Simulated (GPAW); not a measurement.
# TlBr (Fm-3m): G0W0 on several meshes in GPAW

How does the mesh move the gap of TlBr (Fm-3m)?

Program: GPAW 26.7.0. Level of theory: LDA and many-body steps on it, plane waves. Results are calculated unless marked as measured.

## Step 1: The structure

The structure is cubic, space group Fm-3m (No. 225). Conventional cell: a = 6.684 Å, b = 6.684 Å, c = 6.684 Å, α = 90.00°, β = 90.00°, γ = 90.00°. Tl has 6 Br at 3.34 Å nearest. Nearest to Br lie 6 Tl at 3.34 Å. Farther neighbours and most contacts between anions are not listed.

As a file:

```xyz
2
Lattice="0.0000 3.3420 3.3420 3.3420 0.0000 3.3420 3.3420 3.3420 0.0000" Properties=species:S:1:pos:R:3 pbc="T T T"
Tl    0.0000    0.0000    0.0000
Br    3.3420    3.3420    3.3420
```

The cell and positions are those that the Materials Project relaxed with its own functionals (PBE, PBE+U or r2SCAN), kept fixed. This is not the form that TlBr usually takes at ambient conditions. Spin-orbit coupling is left out unless a step names it.

## Step 2: Empty states on the mesh, 4×4×4 mesh, 353 bands

This step: GPAW 26.7.0; DFT, LDA, plane waves, PAW.

The sums over transitions need many empty states on a uniform mesh; this step solves for them.

Input file run.py:

```python
import json
import numpy as np
from gpaw.mpi import world
from gpaw import GPAW

calc = GPAW('gs.gpw').fixed_density(kpts={'size': (4, 4, 4), 'gamma': True},
    parallel={'domain': 1, 'band': 1},
    txt='nscf.txt')
calc.diagonalize_full_hamiltonian(nbands=353)
calc.write('full.gpw', mode='all')
res = {}
kpts = calc.get_ibz_k_points()
res['kpts'] = kpts
res['eigenvalues'] = [calc.get_eigenvalues(kpt=k) for k in range(len(kpts))]
res['n_electrons'] = calc.get_number_of_electrons()

if world.rank == 0:
    with open('result.json', 'w') as f:
        json.dump(res, f, default=lambda x: x.tolist())
```

The run is started by

```bash
> mpirun -n 4 gpaw python run.py
```

Numbers of over 12 decimals in the logs are rounded to 6 here.

What it wrote:

```text
Diagonalizing LCAO Hamiltonian
Converting LCAO to pw mode
convergence criteria:
- Maximum integral of absolute [eigenst]ate change: 4e-08 eV^2 / valence electron
maximum number of iterations: 100

SCF iterations
|iter     |     time |      energy | eigst |  dens |
|iter:   1|  |             | +1.05 |       |
|iter:   2|  |             | +0.39 |       |
|iter:   3|  |             | -0.26 |       |
[...]
|iter:   7|  |             | -6.07 |       |
|iter:   8|  |             | -6.97 |       |
|iter:   9|  |             | -7.85c|       |
SCF steps: 9
  __  _  _
 | _ |_)|_||  |
 |__||  | ||/\| - 26.7.0

Input parameters:
  mode=PW(ecut=450.000000),
  convergence={'density': 1e-06, 'bands': -3},
  gpts=array([24, 24, 24]),
  kpts=MonkhorstPack(size=(4, 4, 4), gamma=True),
  maxiter=100,
  nbands=17,
  occupations=Occupations(name='fermi-dirac', width=0.001, fixmagmom=False),
  parallel={'domain': 1, 'band': 1},
  xc=XC(name='LDA')
Matrix size: 1639x1639
# Writing to full.gpw (mode='all')
  [... matrices ...]

timing:  # [seconds]
  Total: 9.569  # ━━━━━━━━━━━━━━━━━━━━━━━━━━━━━━━━━━━━━━━━━━━━━━━━━━━━━━━━━━━
```

Elapsed: 14 s, on 4 MPI ranks of Arm Neoverse V1, shared host; peak memory 1.5 GiB.

This step gave:

```yaml
gap: 1.916 eV
k_of_the_valence_top: 0.5, 0.5, 0.5
k_of_the_conduction_bottom: 0.5, 0.5, 0.5
least_direct_gap: 1.916 eV
k_points_computed: 8
lowest_point_of_the_top_converged_band_above_the_valence_top: 153.0603 eV
```

On this mesh the gap is 1.916 eV.

## Step 3: 4×4×4

G0W0 replaces the xc potential by the self-energy, built once from these orbitals. Only a window of levels is corrected, while the sums run over the empty bands that the input names.

This step: G0W0 on LDA, plane waves, PAW.

Input file run.py:

```python
import json
import numpy as np
from gpaw.mpi import world
from gpaw.response.g0w0 import G0W0

gw = G0W0('full.gpw',
    filename='gw',
    kpts=[0, 7],
    bands=(8, 12),
    ecut=96,
    nbands=159,
    integrate_gamma='WS',
    ppa=True)
gw.calculate()
res = {mode: {k: v for k, v in r.items() if k != 'sigma_eskwn'}
       for mode, r in gw.all_results.items()}

if world.rank == 0:
    with open('result.json', 'w') as f:
        json.dump(res, f, default=lambda x: x.tolist())
```

The run is started by

```bash
> mpirun -n 4 gpaw python run.py
```

What it wrote:

```text
Using integrator: PointIntegrator
FrequencyGridDescriptor(from 0.000+0.000j to 0.000+27.211j eV, 2 points)
Nonperiodic BCs:  [False False False]
Using integrator: PointIntegrator
FrequencyGridDescriptor(from 0.000+0.000j to 0.000+27.211j eV, 2 points)
Nonperiodic BCs:  [False False False]
  ___  _ _ _
 |   || | | |
 | | || | | |
 |__ ||_____|
 |___|

BZ k-points: Symmetries present (total): 48

  [... matrices ...]
64 k-points: 4 x 4 x 4 Monkhorst-Pack grid + [1/8,1/8,1/8]
8 k-points in the irreducible part of the Brillouin zone
       k-points in crystal coordinates                weights
   0:     0.00000000    0.00000000    0.00000000          1/64
   1:     0.25000000    0.25000000    0.00000000          6/64
   2:     0.25000000    0.25000000    0.25000000          8/64
   3:     0.50000000    0.25000000   -0.25000000          6/64
   4:     0.50000000    0.25000000    0.25000000         12/64
   5:     0.50000000    0.50000000    0.00000000          3/64
   6:     0.50000000    0.50000000    0.25000000         24/64
   7:     0.50000000    0.50000000    0.50000000          4/64

Distributing spins, k-points and bands (1 x 2 x 4) over 4 processes
Number of blocks: 1

Quasi particle states:
k-points (IBZ indices): [0, 7]
Band range: (8, 12)
  [... matrices ...]
Computational parameters:
Plane wave cut-off: 96 eV
Number of bands: 159
Coulomb cutoff: None
Broadening: 0.1 eV

fxc modes: GW
Kernel: RPA
Using Godby-Needs plasmon-pole approximation:
  Fitting energy: i*E0, E0 = 1.000 Hartree
Summing all q:

Calculating screened Coulomb potential
No Coulomb truncation
FrequencyGridDescriptor(from 0.000+0.000j to 0.000+27.211j eV, 2 points)
Removing empty qpoint cache files...

Calculating chi0 body with:
    Ground state adapter containing:
    Number of spins: 1
    Number of kpoints: 64
    Number of irreducible kpoints: 8
    Number of completely occupied states: 10
    Number of partially occupied states: 10
    Occupied states memory: 2.109375 M / cpu

    Linear response parametrization:
    q_c: [0.0, 0.0, 0.0]
    Number of frequency points: 2
    Planewave cutoff: 96.0
    Number of bands: 159
    Number of planewaves: 169
    Broadening (eta): 1e-06
    comm.size: 4
    kncomm.size: 4
    blockcomm.size: 1

    Memory estimate of potentially large arrays:
        chi0_wGG: 0.871613 M / cpu
Integrating chi0 body.

Symmetries of q_c:
    Direct symmetries (Uq -> q): 48
    Indirect symmetries (TUq -> q): 0
In total 48 allowed symmetries.

  [... matrices ...]
8 groups of equivalent kpoints. 87.5% reduction.

Integral kind: response function
Integrating chi0 head and wings.

Symmetries of q_c:
    Direct symmetries (Uq -> q): 48
    Indirect symmetries (TUq -> q): 0
In total 48 allowed symmetries.

  [... matrices ...]
8 groups of equivalent kpoints. 87.5% reduction.

Integral kind: response function wings

Calculating chi0 body with:
    Ground state adapter containing:
    Number of spins: 1
    Number of kpoints: 64
    Number of irreducible kpoints: 8
    Number of completely occupied states: 10
    Number of partially occupied states: 10
    Occupied states memory: 2.109375 M / cpu

    Linear response parametrization:
[... the further q-points ...]

Results:
f:      Occupation numbers
eps:     KS-eigenvalues [eV]
vxc:     KS vxc [eV]
exx:     Exact exchange [eV]
sigma:   Self-energies [eV]
dsigma:  Self-energy derivatives
Z:       Renormalization factors
qp:      QP-energies [eV]

k-point 0 (0): (0.000, 0.000, 0.000)                GW
band       f     eps     vxc     exx   sigma  dsigma       Z      qp
                                                                   GW
   8   1.000   0.030 -15.401 -18.894   2.502  -0.283   0.779  -0.743
   9   1.000   0.030 -15.401 -18.894   2.502  -0.283   0.779  -0.743
  10   0.000   7.614 -12.300  -7.053  -3.877  -0.240   0.807   8.719
  11   0.000   7.614 -12.300  -7.053  -3.877  -0.240   0.807   8.719

k-point 1 (7): (0.500, 0.500, 0.500)                GW
band       f     eps     vxc     exx   sigma  dsigma       Z      qp
                                                                   GW
   8   1.000   0.193 -16.008 -19.455   2.463  -0.279   0.782  -0.576
   9   1.000   1.627 -17.056 -18.940   1.272  -0.250   0.800   1.137
  10   0.000   3.543  -9.587  -5.773  -3.048  -0.204   0.830   4.179
  11   0.000   5.588 -10.707  -6.330  -3.329  -0.213   0.824   6.452
```

It took 44 s on 4 MPI ranks; peak memory 1.3 GiB.

This step gave:

```yaml
g0w0_gap_on_the_points_computed: 3.042 eV
least_direct_g0w0_gap_on_the_computed_points: 3.042 eV
z_at_the_valence_top: 0.8002
z_at_the_conduction_bottom: 0.8305
starting_gap_on_the_mesh: 1.916 eV
k_of_the_valence_top: 0.5, 0.5, 0.5
k_of_the_conduction_bottom: 0.5, 0.5, 0.5
```

The gap on the mesh goes from 1.92 eV to 3.04 eV, a correction of +1.13 eV.

## Step 4: Empty states on the mesh, 2×2×2 mesh, 169 bands

This step: DFT, LDA, plane waves, PAW.

Input file run.py:

```python
import json
import numpy as np
from gpaw.mpi import world
from gpaw import GPAW

calc = GPAW('gs.gpw').fixed_density(kpts={'size': (2, 2, 2), 'gamma': True},
    parallel={'domain': 1, 'band': 1},
    txt='nscf.txt')
calc.diagonalize_full_hamiltonian(nbands=169)
calc.write('full.gpw', mode='all')
res = {}
kpts = calc.get_ibz_k_points()
res['kpts'] = kpts
res['eigenvalues'] = [calc.get_eigenvalues(kpt=k) for k in range(len(kpts))]
res['n_electrons'] = calc.get_number_of_electrons()

if world.rank == 0:
    with open('result.json', 'w') as f:
        json.dump(res, f, default=lambda x: x.tolist())
```

The run is started by

```bash
> mpirun -n 3 gpaw python run.py
```

What it wrote:

```text
Diagonalizing LCAO Hamiltonian
Converting LCAO to pw mode
convergence criteria:
- Maximum integral of absolute [eigenst]ate change: 4e-08 eV^2 / valence electron
maximum number of iterations: 100

SCF iterations
|iter     |     time |      energy | eigst |  dens |
|iter:   1|  |             | +1.03 |       |
|iter:   2|  |             | -0.64 |       |
|iter:   3|  |             | -0.68 |       |
[...]
|iter:   7|  |             | -5.72 |       |
|iter:   8|  |             | -6.55 |       |
|iter:   9|  |             | -7.53c|       |
SCF steps: 9
  __  _  _
 | _ |_)|_||  |
 |__||  | ||/\| - 26.7.0

Input parameters:
  mode=PW(ecut=450.000000),
  convergence={'density': 1e-06, 'bands': -3},
  gpts=array([24, 24, 24]),
  kpts=MonkhorstPack(size=(2, 2, 2), gamma=True),
  maxiter=100,
  nbands=17,
  occupations=Occupations(name='fermi-dirac', width=0.001, fixmagmom=False),
  parallel={'domain': 1, 'band': 1},
  xc=XC(name='LDA')
Matrix size: 1639x1639
# Writing to full.gpw (mode='all')
  [... matrices ...]

timing:  # [seconds]
  Total: 4.475  # ━━━━━━━━━━━━━━━━━━━━━━━━━━━━━━━━━━━━━━━━━━━━━━━━━━━━━━━━━━━
```

It took 8.2 s on 3 MPI ranks; peak memory 0.97 GiB; 24 s of CPU time.

This step gave:

```yaml
gap: 1.916 eV
k_of_the_valence_top: 0.5, 0.5, 0.5
k_of_the_conduction_bottom: 0.5, 0.5, 0.5
least_direct_gap: 1.916 eV
k_points_computed: 3
lowest_point_of_the_top_converged_band_above_the_valence_top: 89.1096 eV
```

On this mesh the gap is 1.916 eV.

## Step 5: 2×2×2

This step: G0W0 on LDA, plane waves, PAW.

Input file run.py:

```python
import json
import numpy as np
from gpaw.mpi import world
from gpaw.response.g0w0 import G0W0

gw = G0W0('full.gpw',
    filename='gw',
    kpts=[0, 2],
    bands=(8, 12),
    ecut=96,
    nbands=159,
    integrate_gamma='WS',
    ppa=True)
gw.calculate()
res = {mode: {k: v for k, v in r.items() if k != 'sigma_eskwn'}
       for mode, r in gw.all_results.items()}

if world.rank == 0:
    with open('result.json', 'w') as f:
        json.dump(res, f, default=lambda x: x.tolist())
```

The run is started by

```bash
> mpirun -n 4 gpaw python run.py
```

What it wrote:

```text
Using integrator: PointIntegrator
FrequencyGridDescriptor(from 0.000+0.000j to 0.000+27.211j eV, 2 points)
Nonperiodic BCs:  [False False False]
Using integrator: PointIntegrator
FrequencyGridDescriptor(from 0.000+0.000j to 0.000+27.211j eV, 2 points)
Nonperiodic BCs:  [False False False]
  ___  _ _ _
 |   || | | |
 | | || | | |
 |__ ||_____|
 |___|

BZ k-points: Symmetries present (total): 48

  [... matrices ...]
8 k-points: 2 x 2 x 2 Monkhorst-Pack grid + [1/4,1/4,1/4]
3 k-points in the irreducible part of the Brillouin zone
       k-points in crystal coordinates                weights
   0:     0.00000000    0.00000000    0.00000000          1/8
   1:     0.50000000    0.50000000    0.00000000          3/8
   2:     0.50000000    0.50000000    0.50000000          4/8

Distributing spins, k-points and bands (1 x 2 x 4) over 4 processes
Number of blocks: 1

Quasi particle states:
k-points (IBZ indices): [0, 2]
Band range: (8, 12)
  [... matrices ...]
Computational parameters:
Plane wave cut-off: 96 eV
Number of bands: 159
Coulomb cutoff: None
Broadening: 0.1 eV

fxc modes: GW
Kernel: RPA
Using Godby-Needs plasmon-pole approximation:
  Fitting energy: i*E0, E0 = 1.000 Hartree
Summing all q:

Calculating screened Coulomb potential
No Coulomb truncation
FrequencyGridDescriptor(from 0.000+0.000j to 0.000+27.211j eV, 2 points)
Removing empty qpoint cache files...

Calculating chi0 body with:
    Ground state adapter containing:
    Number of spins: 1
    Number of kpoints: 8
    Number of irreducible kpoints: 3
    Number of completely occupied states: 10
    Number of partially occupied states: 10
    Occupied states memory: 2.109375 M / cpu

    Linear response parametrization:
    q_c: [0.0, 0.0, 0.0]
    Number of frequency points: 2
    Planewave cutoff: 96.0
    Number of bands: 159
    Number of planewaves: 169
    Broadening (eta): 1e-06
    comm.size: 4
    kncomm.size: 4
    blockcomm.size: 1

    Memory estimate of potentially large arrays:
        chi0_wGG: 0.871613 M / cpu
Integrating chi0 body.

Symmetries of q_c:
    Direct symmetries (Uq -> q): 48
    Indirect symmetries (TUq -> q): 0
In total 48 allowed symmetries.

  [... matrices ...]
3 groups of equivalent kpoints. 62.5% reduction.

Integral kind: response function
Integrating chi0 head and wings.

Symmetries of q_c:
    Direct symmetries (Uq -> q): 48
    Indirect symmetries (TUq -> q): 0
In total 48 allowed symmetries.

  [... matrices ...]
3 groups of equivalent kpoints. 62.5% reduction.

Integral kind: response function wings

Calculating chi0 body with:
    Ground state adapter containing:
    Number of spins: 1
    Number of kpoints: 8
    Number of irreducible kpoints: 3
    Number of completely occupied states: 10
    Number of partially occupied states: 10
    Occupied states memory: 2.109375 M / cpu

    Linear response parametrization:
[... the further q-points ...]

Results:
f:      Occupation numbers
eps:     KS-eigenvalues [eV]
vxc:     KS vxc [eV]
exx:     Exact exchange [eV]
sigma:   Self-energies [eV]
dsigma:  Self-energy derivatives
Z:       Renormalization factors
qp:      QP-energies [eV]

k-point 0 (0): (0.000, 0.000, 0.000)                GW
band       f     eps     vxc     exx   sigma  dsigma       Z      qp
                                                                   GW
   8   1.000   0.030 -15.401 -19.130   2.740  -0.288   0.776  -0.738
   9   1.000   0.030 -15.401 -19.130   2.740  -0.288   0.776  -0.737
  10   0.000   7.614 -12.300  -7.014  -4.003  -0.252   0.799   8.639
[...]
k-point 1 (2): (0.500, 0.500, 0.500)                GW
band       f     eps     vxc     exx   sigma  dsigma       Z      qp
                                                                   GW
[...]
10   0.000   3.543  -9.587  -5.471  -3.404  -0.219   0.821   4.126
  11   0.000   5.588 -10.707  -6.125  -3.587  -0.225   0.816   6.400
```

Run time: 8.9 s. Hardware: 4 MPI ranks; peak memory 1.3 GiB; 35 s of CPU time.

This step gave:

* G0W0 gap on the points computed: 2.983 eV
* least direct G0W0 gap on the computed points: 2.983 eV
* Z at the valence top: 0.7941
* Z at the conduction bottom: 0.8206
* starting gap on the mesh: 1.916 eV
* k of the valence top: 0.5, 0.5, 0.5
* k of the conduction bottom: 0.5, 0.5, 0.5

Against G0W0 in GPAW (4×4×4 mesh, 159 bands, screening to 96 eV, Godby-Needs plasmon pole), the gap moves by −0.059 eV.

## Step 6: Side by side

Times are wall times on 4 MPI ranks of Arm Neoverse V1, shared host, good to a factor of about two.

```
  run   mesh  bands  screening cutoff (eV)  DFT gap (eV)  gap on the mesh (eV)  direct (eV)   time
4×4×4  4×4×4    159                     96         1.916                 3.042        3.042   44 s
2×2×2  2×2×2    159                     96         1.916                 2.983        2.983  8.9 s
```

## Step 7: Outcome

| Item | Value |
| --- | --- |
| 4×4×4 | 3.042 eV |
| 2×2×2 | 2.983 eV |
| known limits | not at the basis limit; no spin-orbit coupling; coarse k mesh |

2×2×2: −0.059 eV against 4×4×4. Bands and cutoff are finite, so the gap is not at the basis limit. The miss can reach some tenths of an eV and take either sign; the mesh is an error of its own. These stock PAW sets were not made for GW; the filled d or f shell of Br lies in the frozen core, which bears on start and correction. In the G0W0 runs levels were corrected at 2 k points alone, so a gap called «on the mesh» is the least over those, and an edge elsewhere would be missed. Where an edge is built on 6p states of lead, bismuth or thallium, scalar-relativistic gaps usually stand too wide, by a few tenths to over one eV. The many-body steps are scalar-relativistic: spin-orbit coupling is not in them.

[Paths, hosts, dates, memory and timing lines, banners, echoed tables and standing remarks are left out of the program output.]

[Logs are printed without paths, hosts, clocks, repeated set-up lines and the standing remarks that a program may print on its own settings, such as how far it seeks lower states.]

[Runs of the session that timed out or met a known fault of the program may be left out.]

[Hosts, paths, dates, database ids (printed as entryN), source tags and the programs' standing remarks are cut or masked in the printed files.]
